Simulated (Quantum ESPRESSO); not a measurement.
BaF2 (Frankdicksonite): zone-centre phonons. Symmetry: Fm-3m, No. 225, cubic system. The conventional cell has a = 6.060 Å, b = 6.060 Å, c = 6.060 Å, α = 90.00°, β = 90.00°, γ = 90.00°. Nearest to Ba lie 8 F at 2.62 Å. Nearest to F lie 4 Ba at 2.62 Å. Farther neighbours and most contacts between anions are not listed. The calculation used DFT LDA, scalar-relativistic, plane waves, PseudoDojo norm-conserving pseudopotentials in Quantum ESPRESSO 7.5, with cutoff 92 Ry, 8×8×8 k-mesh, fixed occupations, response threshold 1.00e-18, field response on, q point (0, 0, 0) in one of its runs. The space group after relaxation is Fm-3m. The volume per atom is 18.5 Å³. The gap on the k-mesh is 6.71 eV, the highest optical zone-centre mode (no LO-TO term) is 258.7 cm⁻¹ and the lowest optical zone-centre mode is 202.2 cm⁻¹. The highest mode moved by the LO-TO term is 352.1 cm⁻¹, the mean high-frequency dielectric constant is 2.45 and the largest Born charge in size (third of the trace) is 2.62 e. The mean static dielectric constant is 7.43. The imaginary optical modes at the zone centre (no q mesh in this session) are none. At the LDA level the optical modes of BaF2 (Frankdicksonite) at the zone centre (no LO-TO term) run from 202 to 259 cm⁻¹. Along the directions run, the highest mode that the macroscopic field moves lies at 352 cm⁻¹. These are harmonic frequencies at zero temperature: anharmonic shifts and linewidths and thermal expansion are left out. Spin-orbit coupling is left out, which can matter for the heavy elements here.

```xyz
3
Lattice="-3.0300 0.0000 3.0300 0.0000 3.0300 3.0300 -3.0300 3.0300 0.0000" Properties=species:S:1:pos:R:3 pbc="T T T"
Ba    0.0000    0.0000    0.0000
F    -4.5450    4.5450    4.5450
F    -1.5150    1.5150    1.5150
```

Measured cost of this study's runs, whether or not they are used above (LDA, BaF2, 3 atoms), on shared hosts:

| program | run | k-mesh | cutoff | hardware | runs | wall time |
| --- | --- | --- | --- | --- | --- | --- |
| Quantum ESPRESSO's pw.x | SCF | 6×6×6 | 92 Ry | 4 MPI ranks of Arm Neoverse V1 | 1 | 8.9 s |
| Quantum ESPRESSO's pw.x | cell relaxation | 6×6×6 | 110 Ry | 4 MPI ranks of Arm Neoverse V1 | 1 | 61 s |
| Quantum ESPRESSO's pw.x | SCF | 8×8×8 | 92 Ry | 4 MPI ranks of Arm Neoverse V1 | 5 | 16 to 21 s each |
| Quantum ESPRESSO's ph.x | phonons by linear response | 8×8×8 | 92 Ry | 4 MPI ranks of Arm Neoverse V1 | 5 | 6.4 to 9 min each |
| Quantum ESPRESSO's dynmat.x | zone-centre modes, IR and Raman | 8×8×8 | 92 Ry | 1 thread of Arm Neoverse V1 | 4 | 0.46 s each |

Each time is that of one step. Some steps read the files of earlier runs, which need not all be listed here.

[Host names and launcher messages were left out of these logs when they were recorded.]

[Logs are printed without paths, hosts, clocks, repeated set-up lines and the standing remarks that a program may print on its own settings, such as how far it seeks lower states.]

[Hosts, paths, dates, database ids (printed as entryN), source tags and the programs' standing remarks are cut or masked in the printed files.]
